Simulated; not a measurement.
# C_Ca (0) in a 80-atom cell of CaZnC2O6 (R-3)

Aim: the structure, spin and electronic states of C_Ca in CaZnC2O6 (R-3) with charge 0. The model is a cell of 80 host atoms with 1 Ca taken out and 1 C put in.

Calculated with an electronic-structure code; plane-wave PAW DFT, PBEsol and r2SCAN; relaxation and single points of a defect supercell.

## Step 1: The structure

The cell holds 80 atoms: 7 Ca, 8 Zn, 17 C and 48 O. Its edges and angles: a = 11.991 Å, b = 11.991 Å, c = 11.991 Å, α = 47.3°, β = 47.3°, γ = 47.3°. It derives from CaZnC2O6 (space group R-3). Nearest the centre at fractional (0.500, 0.500, 0.500): C71 at 0.00 Å, O20 at 2.35 Å, O29 at 2.35 Å, O56 at 2.35 Å, O67 at 2.35 Å, O48 at 2.35 Å, O35 at 2.35 Å, C43 at 3.13 Å.

As a file:

```xyz
80
Lattice="4.8097 2.7769 10.6271 -4.8097 2.7769 10.6271 0.0000 -5.5538 10.6271" Properties=species:S:1:pos:R:3 pbc="T T T"
Ca    0.0000    0.0000    0.0000
Zn    0.0000    0.0000    7.9703
C     0.0000    0.0000   12.0786
C     0.0000    0.0000    3.8620
O     1.6693   -0.3290    6.7419
O    -0.5497    1.6101    6.7419
O    -1.1195   -1.2811    6.7419
O    -1.6693    0.3290    9.1987
O     0.5497   -1.6101    9.1987
O     1.1195    1.2811    9.1987
Ca    0.0000   -2.7769    5.3136
Zn    0.0000   -2.7769   13.2839
C     0.0000   -2.7769   17.3922
C     0.0000   -2.7769    9.1756
O     1.6693   -3.1059   12.0555
O    -0.5497   -1.1668   12.0555
O    -1.1195   -4.0580   12.0555
O    -1.6693   -2.4479   14.5123
O     0.5497   -4.3870   14.5123
O     1.1195   -1.4957   14.5123
Ca   -2.4049    1.3884    5.3136
Zn   -2.4049    1.3884   13.2839
C    -2.4049    1.3884   17.3922
C    -2.4049    1.3884    9.1756
O    -0.7356    1.0595   12.0555
O    -2.9546    2.9986   12.0555
O    -3.5244    0.1073   12.0555
O    -4.0741    1.7174   14.5123
O    -1.8551   -0.2217   14.5123
O    -1.2853    2.6696   14.5123
Ca   -2.4049   -1.3884   10.6271
Zn   -2.4049   -1.3884   18.5974
C    -2.4049   -1.3884   22.7057
C    -2.4049   -1.3884   14.4891
O    -0.7356   -1.7174   17.3690
O    -2.9546    0.2217   17.3690
O    -3.5244   -2.6696   17.3690
O    -4.0741   -1.0595   19.8258
O    -1.8551   -2.9986   19.8258
O    -1.2853   -0.1073   19.8258
Ca    2.4049    1.3884    5.3136
Zn    2.4049    1.3884   13.2839
C     2.4049    1.3884   17.3922
C     2.4049    1.3884    9.1756
O     4.0741    1.0595   12.0555
O     1.8551    2.9986   12.0555
O     1.2853    0.1073   12.0555
O     0.7356    1.7174   14.5123
O     2.9546   -0.2217   14.5123
O     3.5244    2.6696   14.5123
Ca    2.4049   -1.3884   10.6271
Zn    2.4049   -1.3884   18.5974
C     2.4049   -1.3884   22.7057
C     2.4049   -1.3884   14.4891
O     4.0741   -1.7174   17.3690
O     1.8551    0.2217   17.3690
O     1.2853   -2.6696   17.3690
O     0.7356   -1.0595   19.8258
O     2.9546   -2.9986   19.8258
O     3.5244   -0.1073   19.8258
Ca    0.0000    2.7769   10.6271
Zn    0.0000    2.7769   18.5974
C     0.0000    2.7769   22.7057
C     0.0000    2.7769   14.4891
O     1.6693    2.4479   17.3690
O    -0.5497    4.3870   17.3690
O    -1.1195    1.4957   17.3690
O    -1.6693    3.1059   19.8258
O     0.5497    1.1668   19.8258
O     1.1195    4.0580   19.8258
C     0.0000    0.0000   15.9407
Zn    0.0000    0.0000   23.9110
C     0.0000    0.0000   28.0193
C     0.0000    0.0000   19.8027
O     1.6693   -0.3290   22.6826
O    -0.5497    1.6101   22.6826
O    -1.1195   -1.2811   22.6826
O    -1.6693    0.3290   25.1394
O     0.5497   -1.6101   25.1394
O     1.1195    1.2811   25.1394
```

The host's dielectric constants go in as inputs: (3.38, 3.38, 2.61) for the electrons alone, (10.54, 10.54, 8.61) with the ions, from a response run on this crystal (DFPT, PBEsol) at that run's own cell.

The cell's shortest repeat is 9.6 Å.

## Step 2: Relaxation, PBEsol

Random displacements of about 0.05 Å break the site symmetry at the start, so that the relaxation can reach a distorted minimum if there is one. Forces are taken at one point at (¼, ¼, ¼).

The input, q0.relax/input.yaml:

```yaml
crystal:
  lattice:
    - [2.40485163, 1.38844172, 5.31355129]
    - [-2.40485163, 1.38844172, 5.31355129]
    - [0.0, -2.77688349, 5.31355127]
  atoms:
    - { symbol: Ca, position: [0.0, 0.0, 0.0] }
    - { symbol: Zn, position: [0.5, 0.5, 0.5] }
    - { symbol: C, position: [0.75772416, 0.75772416, 0.75772416] }
    - { symbol: C, position: [0.24227584, 0.24227584, 0.24227584] }
    - { symbol: O, position: [0.73051136, 0.03638481, 0.50192049] }
    - { symbol: O, position: [0.50192049, 0.73051136, 0.03638481] }
    - { symbol: O, position: [0.03638481, 0.50192049, 0.73051136] }
    - { symbol: O, position: [0.26948864, 0.96361519, 0.49807951] }
    - { symbol: O, position: [0.49807951, 0.26948864, 0.96361519] }
    - { symbol: O, position: [0.96361519, 0.49807951, 0.26948864] }
  supercell: [2, 2, 2]
  defects: [{ substitution: { at: 70, symbol: C } }]
basis:
  ecutwfc: 420
  xc_grid: 2
hamiltonian:
  xc: pbesol
kpoints:
  mp_grid: { grid: [1, 1, 1], shift: [0.25, 0.25, 0.25] }
scf:
  occupations: { method: fixed }
  max_iter: 60
output:
  forces: true
  charged_corrections: { epsilon: [3.38, 3.38, 2.61], static_epsilon: [10.54, 10.54, 8.61] }
relax:
  f_tol: 0.02
  max_steps: 80
  random_displacement: { amplitude: 0.05, seed: 5487 }
checkpoint:
  write: "../q0.relax.run"
  compress: false
  write_wavefunctions: true
  write_every: 100000
```

The run is started by

```console
$ dft run input.yaml --threads 4 --pin off --max-ram 7536MiB --backend cpu --events-out ev --progress --plain --runs-dir out
```

Numbers of over 12 decimals in the logs are rounded to 6 here.

The program printed:

```text
[... repeated set-up lines and file paths are left out, and long positions are rounded to six places ...]
Engine: dft, aarch64-unknown-linux-gnu
Pseudopotentials: kind: paw
Pseudopotential: Ca, paw, valence charge 10, recommended cutoff 420 eV (normal), Ca.paw
Pseudopotential: Zn, paw, valence charge 12, recommended cutoff 420 eV (normal), Zn.paw
Pseudopotential: C, paw, valence charge 4, recommended cutoff 420 eV (normal), C.paw
Pseudopotential: O, paw, valence charge 6, recommended cutoff 420 eV (normal), O.paw
Functional definition: PBEsol
  exchange = pbesol_x
  correlation = pbesol_c
Crystal: 80 atoms, lattice volume = 851.613 Å³
Basis set: ecut = 420 eV, 16631 PW (Γ), exchange–correlation on 162×162×162 points (8 copies of the dense FFT grid, shifted against one another)
Bands: 341, of which v1, the nominal top of the filled ones, is band 261 counted from 1 (260 counted from 0)
Symmetry: 1 space group operations
k-points: 1
Non-local potential: Ca, projectors of the file, l = 0: 3, l = 1: 2, l = 2: 2
Non-local potential: Zn, projectors of the file, l = 0: 2, l = 1: 2, l = 2: 3, l = 3: 1
Non-local potential: C, projectors of the file, l = 0: 2, l = 1: 2, l = 2: 1
Non-local potential: O, projectors of the file, l = 0: 2, l = 1: 2, l = 2: 1
PAW form: soft (Blöchl's): semilocal exchange-correlation on the pseudo side does not see the compensation charge
PAW frozen core: Ca, regenerated for the run's functional, and the local potential with it (the file was generated under x = pbe(κ = 0.804, μ = 0.219515), c = pbe(β = 0.066725))
PAW frozen core: Zn, regenerated for the run's functional, and the local potential with it (the file was generated under x = pbe(κ = 0.804, μ = 0.219515), c = pbe(β = 0.066725))
PAW frozen core: C, regenerated for the run's functional, and the local potential with it (the file was generated under x = pbe(κ = 0.804, μ = 0.219515), c = pbe(β = 0.066725))
PAW frozen core: O, regenerated for the run's functional, and the local potential with it (the file was generated under x = pbe(κ = 0.804, μ = 0.219515), c = pbe(β = 0.066725))
PAW one-centre angular grid: Ca, 110 points (default); XC on 64 Gauss nodes
PAW one-centre angular grid: Zn, 590 points (default); XC on 64 Gauss nodes
PAW one-centre angular grid: C, 110 points (default); XC on 64 Gauss nodes
PAW one-centre angular grid: O, 110 points (default); XC on 64 Gauss nodes
Initial density: superposition of atomic densities (neutral atoms: chi_scale 0, normalization atom), corrected by the library's trained network
Initial wavefunctions: pseudopotential atomic-orbital guess
Functional: x = pbesol(κ = 0.804, μ = 0.123457), c = pbesol(β = 0.046)
SCF iter   1: F=—  HF=-69931.644480 eV  |F-HF|=—  |Δ(HF+E_count)|=         —  Δρ=1.29e-2  dr2=1.79e0  ethr=1.77e-3  ⟨swp⟩=5.0  Hψ=1095  notcnv=0  defer=78
preconditioner: auto → Resta (q_TF=auto, 2.515 Å⁻¹)  ε∞=4.2  [insulator: Δε(μ)=2.223 eV  Ē_g=16.081 eV  n_scr=218 (ndim 8)  ℏωp=28.7 eV  f_vac=0.034  ε∞_Penn≈4.2]
SCF iter   2: F=—  HF=-69931.214866 eV  |F-HF|=—  |Δ(HF+E_count)|=   4.30e-1  Δρ=4.62e-3  dr2=1.77e-1  ethr=3.44e-4  ⟨swp⟩=3.0  Hψ=539  notcnv=0  defer=78
SCF iter   3: F=—  HF=-69931.190131 eV  |F-HF|=—  |Δ(HF+E_count)|=   2.47e-2  Δρ=2.38e-3  dr2=7.37e-2  ethr=3.39e-5  ⟨swp⟩=3.0  Hψ=463  notcnv=0  defer=78
SCF iter   4: F=—  HF=-69931.180593 eV  |F-HF|=—  |Δ(HF+E_count)|=   9.54e-3  Δρ=1.24e-3  dr2=1.54e-2  ethr=1.41e-5  ⟨swp⟩=3.0  Hψ=463  notcnv=0  defer=78
SCF iter   5: F=—  HF=-69931.178468 eV  |F-HF|=—  |Δ(HF+E_count)|=   2.12e-3  Δρ=3.51e-4  dr2=1.57e-3  ethr=2.95e-6  ⟨swp⟩=2.0  Hψ=461  notcnv=0  defer=78
SCF iter   6: F=—  HF=-69931.179312 eV  |F-HF|=—  |Δ(HF+E_count)|=   8.44e-4  Δρ=2.15e-4  dr2=4.09e-4  ethr=3.02e-7  ⟨swp⟩=2.0  Hψ=581  notcnv=0  defer=78
SCF iter   7: F=—  HF=-69931.179252 eV  |F-HF|=—  |Δ(HF+E_count)|=   6.03e-5  Δρ=7.80e-5  dr2=4.40e-5  ethr=7.83e-8  ⟨swp⟩=2.0  Hψ=506  notcnv=0  defer=78
SCF iter   8: F=—  HF=-69931.179257 eV  |F-HF|=—  |Δ(HF+E_count)|=   5.64e-6  Δρ=3.88e-5  dr2=1.09e-5  ethr=1.92e-9  ⟨swp⟩=4.0  Hψ=1053  notcnv=0
SCF iter   9: F=-69931.179258 eV  HF=-69931.179258 eV  |F-HF|=1.87e-7  |Δ(HF+E_count)|=   9.95e-7  Δρ=1.14e-5  dr2=9.17e-7  ethr=1.92e-9  ⟨swp⟩=4.0  Hψ=996  notcnv=0
SCF 1 converged in 9 iterations: F = -69931.179258 eV  dr2 = 9.17e-7
  greatest PAW one-centre occupation: 0.996 electrons in one spin orbital (limit 2), on the Ca atom at site 40 (counted from 0), in its partial waves of l = 0
relax step   1: F+E_penalty+E_count = -69931.17925809 eV  Δ(F+E_penalty+E_count) = +0.000e0 eV  max|allowed force component| = 4.460e0 eV/Å  Δτ_max = 0.0000 Å  (9 SCF iters, dr2 threshold 1.00e-5 eV, accepted)
[... the SCF cycles and remarks between the steps are left out from here to the last step ...]
relax step   2: F+E_penalty+E_count = -69932.79518220 eV  Δ(F+E_penalty+E_count) = -1.616e0 eV  max|allowed force component| = 2.833e0 eV/Å  Δτ_max = 0.1948 Å  (8 SCF iters, dr2 threshold 1.00e-4 eV, accepted)
relax step   3: F+E_penalty+E_count = -69934.10485992 eV  Δ(F+E_penalty+E_count) = -1.310e0 eV  max|allowed force component| = 1.126e0 eV/Å  Δτ_max = 0.2000 Å  (7 SCF iters, dr2 threshold 1.00e-4 eV, accepted)
relax step   4: F+E_penalty+E_count = -69934.59735456 eV  Δ(F+E_penalty+E_count) = -4.925e-1 eV  max|allowed force component| = 1.661e0 eV/Å  Δτ_max = 0.1629 Å  (7 SCF iters, dr2 threshold 1.00e-4 eV, accepted)
relax step   5: F+E_penalty+E_count = -69935.26419506 eV  Δ(F+E_penalty+E_count) = -6.668e-1 eV  max|allowed force component| = 1.886e0 eV/Å  Δτ_max = 0.1964 Å  (7 SCF iters, dr2 threshold 1.00e-4 eV, accepted)
relax step   6: F+E_penalty+E_count = -69935.91950727 eV  Δ(F+E_penalty+E_count) = -6.553e-1 eV  max|allowed force component| = 1.653e0 eV/Å  Δτ_max = 0.1949 Å  (7 SCF iters, dr2 threshold 1.00e-4 eV, accepted)
relax step   7: F+E_penalty+E_count = -69936.33598947 eV  Δ(F+E_penalty+E_count) = -4.165e-1 eV  max|allowed force component| = 1.147e0 eV/Å  Δτ_max = 0.1949 Å  (7 SCF iters, dr2 threshold 1.00e-4 eV, accepted)
relax step   8: F+E_penalty+E_count = -69936.51768453 eV  Δ(F+E_penalty+E_count) = -1.817e-1 eV  max|allowed force component| = 7.953e-1 eV/Å  Δτ_max = 0.1583 Å  (7 SCF iters, dr2 threshold 1.00e-4 eV, accepted)
relax step   9: F+E_penalty+E_count = -69936.25958553 eV  Δ(F+E_penalty+E_count) = +2.581e-1 eV  max|allowed force component| = 2.819e0 eV/Å  Δτ_max = 0.2000 Å  (7 SCF iters, dr2 threshold 1.00e-4 eV, rejected (line search))
relax step  10: F+E_penalty+E_count = -69936.61993259 eV  Δ(F+E_penalty+E_count) = -1.022e-1 eV  max|allowed force component| = 4.483e-1 eV/Å  Δτ_max = 0.0959 Å  (10 SCF iters, accepted)
relax step  11: F+E_penalty+E_count = -69936.63459852 eV  Δ(F+E_penalty+E_count) = -1.467e-2 eV  max|allowed force component| = 3.331e-1 eV/Å  Δτ_max = 0.0398 Å  (5 SCF iters, dr2 threshold 6.38e-5 eV, accepted)
relax step  12: F+E_penalty+E_count = -69936.55778340 eV  Δ(F+E_penalty+E_count) = +7.682e-2 eV  max|allowed force component| = 1.280e0 eV/Å  Δτ_max = 0.1500 Å  (7 SCF iters, dr2 threshold 3.53e-5 eV, rejected (line search))
relax step  13: F+E_penalty+E_count = -69936.65404600 eV  Δ(F+E_penalty+E_count) = -1.945e-2 eV  max|allowed force component| = 1.009e-1 eV/Å  Δτ_max = 0.0529 Å  (9 SCF iters, accepted)
relax step  14: F+E_penalty+E_count = -69936.65628873 eV  Δ(F+E_penalty+E_count) = -2.243e-3 eV  max|allowed force component| = 1.645e-1 eV/Å  Δτ_max = 0.0196 Å  (6 SCF iters, dr2 threshold 9.36e-7 eV, accepted)
relax step  15: F+E_penalty+E_count = -69936.63845263 eV  Δ(F+E_penalty+E_count) = +1.784e-2 eV  max|allowed force component| = 3.499e-1 eV/Å  Δτ_max = 0.1125 Å  (8 SCF iters, dr2 threshold 2.48e-6 eV, rejected (line search))
relax step  16: F+E_penalty+E_count = -69936.66009713 eV  Δ(F+E_penalty+E_count) = -3.808e-3 eV  max|allowed force component| = 3.900e-2 eV/Å  Δτ_max = 0.0383 Å  (9 SCF iters, accepted)
relax step  17: F+E_penalty+E_count = -69936.66048652 eV  Δ(F+E_penalty+E_count) = -3.894e-4 eV  max|allowed force component| = 3.198e-2 eV/Å  Δτ_max = 0.0085 Å  (7 SCF iters, accepted)
relax step  18: F+E_penalty+E_count = -69936.65829580 eV  Δ(F+E_penalty+E_count) = +2.191e-3 eV  max|allowed force component| = 9.364e-2 eV/Å  Δτ_max = 0.0263 Å  (8 SCF iters, rejected (line search))
SCF iter   1: F=—  HF=-69936.662512 eV  |F-HF|=—  |Δ(HF+E_count)|=         —  Δρ=1.88e-3  dr2=9.88e-3  ethr=1.86e-5  ⟨swp⟩=5.0  Hψ=860  notcnv=0  defer=78
SCF iter   2: F=—  HF=-69936.660326 eV  |F-HF|=—  |Δ(HF+E_count)|=   2.19e-3  Δρ=9.44e-4  dr2=2.39e-3  ethr=1.89e-6  ⟨swp⟩=2.0  Hψ=351  notcnv=0  defer=78
SCF iter   3: F=—  HF=-69936.659989 eV  |F-HF|=—  |Δ(HF+E_count)|=   3.37e-4  Δρ=2.06e-4  dr2=2.80e-4  ethr=4.58e-7  ⟨swp⟩=2.0  Hψ=520  notcnv=0  defer=78
SCF iter   4: F=—  HF=-69936.659949 eV  |F-HF|=—  |Δ(HF+E_count)|=   4.01e-5  Δρ=7.50e-5  dr2=3.80e-5  ethr=5.37e-8  ⟨swp⟩=2.0  Hψ=518  notcnv=0  defer=76
SCF iter   5: F=—  HF=-69936.660868 eV  |F-HF|=—  |Δ(HF+E_count)|=   9.20e-4  Δρ=2.62e-5  dr2=6.53e-6  ethr=7.29e-9  ⟨swp⟩=2.0  Hψ=518  notcnv=0  defer=76
SCF iter   6: F=—  HF=-69936.660868 eV  |F-HF|=—  |Δ(HF+E_count)|=   3.05e-7  Δρ=1.00e-5  dr2=8.74e-7  ethr=1.25e-9  ⟨swp⟩=2.0  Hψ=519  notcnv=0  defer=76
SCF iter   7: F=—  HF=-69936.660868 eV  |F-HF|=—  |Δ(HF+E_count)|=   1.45e-7  Δρ=6.83e-6  dr2=3.27e-7  ethr=1.68e-10  ⟨swp⟩=2.0  Hψ=519  notcnv=0  defer=76
SCF iter   8: F=-69936.660868 eV  HF=-69936.660868 eV  |F-HF|=1.35e-8  |Δ(HF+E_count)|=   2.01e-8  Δρ=2.07e-6  dr2=3.13e-8  ethr=1.92e-11  ⟨swp⟩=3.0  Hψ=1199  notcnv=0
SCF 19 converged in 8 iterations: F = -69936.660868 eV  dr2 = 3.13e-8
relax step  19: F+E_penalty+E_count = -69936.66086819 eV  Δ(F+E_penalty+E_count) = -3.817e-4 eV  max|allowed force component| = 1.156e-2 eV/Å  Δτ_max = 0.0078 Å  (8 SCF iters, accepted)
NSCF: frozen V_eff on 1 k-points
the band table was solved once a step of the walk had ended and its energy, with any forces and stress, was formed, with the checks that follow a solve (1477 applications of the Hamiltonian). They found nothing against the state; [...]
SCF converged after 8 iterations
Free energy (F): -69936.660868 eV
Harris-Foulkes:  -69936.660868 eV  (|F-HF|=1.35e-8)
Internal energy: -69936.660868 eV  (E = F + TS)
E sigma→0 (E₀):  -69936.660868 eV
Fermi energy:    6.280289 eV
--- Per-component energies (eV) ---
  E_band       = -1974.692821
  E_kinetic    = 12943.939747
  E_local      = -40342.407436  (includes V_loc(G=0)·N_el)
  E_nonlocal   = 8233.412413
  E_hartree    = 14909.602731
  E_xc         = -6301.829254
  E_vxc        = -7053.094357  (∫ρ·V_xc dr)
  E_paw        = -29198.205601  (= ΣΔE_a)
  E_vpaw       = -5575.868334  (= ΣTr[D̂ρ^β])
  E_aug_tail   = 0.116085  (compensation charges beyond the density's cutoff)
  E_ewald      = -30190.552481
  E_core_change = 9.262928  (= ΣΔE_core)
  E_smearing   = -0.000000  (= −TS)
  E_closure    = 0.000000  (closes the sum)
  Σ components = -69936.660868   (vs F -69936.660868, Δ=0.00e0)
--- Forces (eV/Å), atoms counted from 1 ---
  atom   1  Ca     0.00029243    -0.00001063     0.00053289
  atom   2  Zn     0.00628732    -0.00023663    -0.00505041
  [... 17 atoms left out ...]
  atom  20  O     -0.00026323    -0.00251077     0.00389123
  [... 8 atoms left out ...]
  atom  29  O     -0.00154675     0.00311348     0.00138539
  [... 4 atoms left out ...]
  atom  34  C      0.00086543    -0.00143401    -0.01020928
  atom  35  O      0.00135728    -0.00201021    -0.00178820
  [... 12 atoms left out ...]
  atom  48  O      0.00287477     0.00341065    -0.00033060
  [... 5 atoms left out ...]
  atom  54  C     -0.00512724     0.00296292    -0.00603071
  [... 1 atom left out ...]
  atom  56  O      0.00175616    -0.00044801     0.00131959
  [... 7 atoms left out ...]
  atom  64  C     -0.00538538    -0.00329470    -0.00140916
  [... 2 atoms left out ...]
  atom  67  O     -0.01077491     0.00690958     0.00220909
  [... 3 atoms left out ...]
  atom  71  C     -0.00014042    -0.00496232    -0.00048421
  [... 9 atoms left out ...]
  max |Σ_I F_I| component: 8.66e-5 eV/Å
--- Band table (eV) ---
  k-point 0: bands = ["-32.7076", "-32.6371", "-32.5773", "-32.5716", [... 333 left out ...] "15.5894", "15.6653", "15.7502", "15.8605"]
--- Relaxed structure (19 steps of the walk, 15 accepted, 0 SCFs on fresh bases) ---
  F+E_penalty+E_count = -69936.66086819 eV   max|allowed force component| = 1.156e-2 eV/Å
  atoms:
    - { symbol: Ca, position: [-0.006900, 0.012777, -0.005646] }
    - { symbol: Zn, position: [0.242885, 0.253235, 0.253135] }
    [... 17 atoms left out ...]
    - { symbol: O, position: [0.482401, 0.234760, 0.622732] }
    [... 8 atoms left out ...]
    - { symbol: O, position: [0.253908, 0.674358, 0.503680] }
    [... 4 atoms left out ...]
    - { symbol: C, position: [0.126624, 0.622384, 0.640197] }
    - { symbol: O, position: [0.361628, 0.522672, 0.767708] }
    [... 12 atoms left out ...]
    - { symbol: O, position: [0.625221, 0.483910, 0.235402] }
    [... 5 atoms left out ...]
    - { symbol: C, position: [0.622150, 0.116583, 0.611695] }
    [... 1 atom left out ...]
    - { symbol: O, position: [0.759578, 0.367280, 0.522023] }
    [... 7 atoms left out ...]
    - { symbol: C, position: [0.617674, 0.622969, 0.114606] }
    [... 2 atoms left out ...]
    - { symbol: O, position: [0.464279, 0.706209, 0.407821] }
    [... 3 atoms left out ...]
    - { symbol: C, position: [0.416003, 0.586269, 0.492553] }
    [... 9 atoms left out ...]
```

It took 8.6 min on 4 threads of Arm Neoverse N1, shared host; peak memory 2.1 GiB.

The steps of the relaxation:

| step | energy less that of the first step (eV) | largest force component (eV/Å) |
| --- | --- | --- |
| 1 | 0.0000 | 4.4600 |
| 2 | -1.6159 | 2.8331 |
| 3 | -2.9256 | 1.1259 |
| 4 | -3.4181 | 1.6612 |
| 5 | -4.0849 | 1.8858 |
| 6 | -4.7402 | 1.6528 |
| 7 | -5.1567 | 1.1467 |
| 8 | -5.3384 | 0.7953 |
| 9 | -5.0803 | 2.8190 |
| 10 | -5.4407 | 0.4483 |
| 11 | -5.4553 | 0.3331 |
| 12 | -5.3785 | 1.2800 |
| 13 | -5.4748 | 0.1009 |
| 14 | -5.4770 | 0.1645 |
| 15 | -5.4592 | 0.3499 |
| 16 | -5.4808 | 0.0390 |
| 17 | -5.4812 | 0.0320 |
| 18 | -5.4790 | 0.0936 |
| 19 | -5.4816 | 0.0116 |

Relaxation steps 9, 12, 15, 18 were tried and not accepted.

The atoms that moved most (Å, from the sites as typed, ahead of the random displacement, the mean shift of all atoms taken out):

```csv
atom,dx,dy,dz,length
C71,-0.818,0.050,-0.049,0.821
O67,-0.043,-0.508,-0.590,0.779
O29,-0.166,0.005,0.711,0.731
C23,-0.125,-0.204,-0.210,0.319
C34,0.021,-0.085,0.280,0.294
O20,0.072,0.031,-0.267,0.278
O5,0.213,-0.087,-0.145,0.272
O36,-0.208,-0.067,0.125,0.251
```

The largest force component ends at 0.0116 eV/Å, within the tolerance of 0.02 eV/Å. The energy fell by 5.48 eV, counted from the randomly displaced start.

Neighbours of C71 at the end:

| atom | distance (Å) |
| --- | --- |
| O67 | 1.336 |
| O29 | 1.402 |
| C23 | 2.425 |
| C34 | 2.456 |
| O35 | 2.497 |
| O48 | 2.788 |
| O18 | 2.839 |
| O36 | 2.841 |

Among the atoms that came to bonding distance: O29–C71 1.40 Å (from 2.35); O67–C71 1.34 Å (from 2.35).

[end of part 1 of 2]

[Logs are printed without paths, hosts, clocks, repeated set-up lines and the standing remarks that a program may print on its own settings, such as how far it seeks lower states.]

[Hosts, paths, dates, database ids (printed as entryN), source tags and the programs' standing remarks are cut or masked in the printed files.]

[A defect's name tells the site on which it was built; relaxed atoms can leave that site.]

[For some hosts the program warned that the k-mesh of the response run may be too coarse for force constants and the static dielectric constant; such warnings are not shown here.]
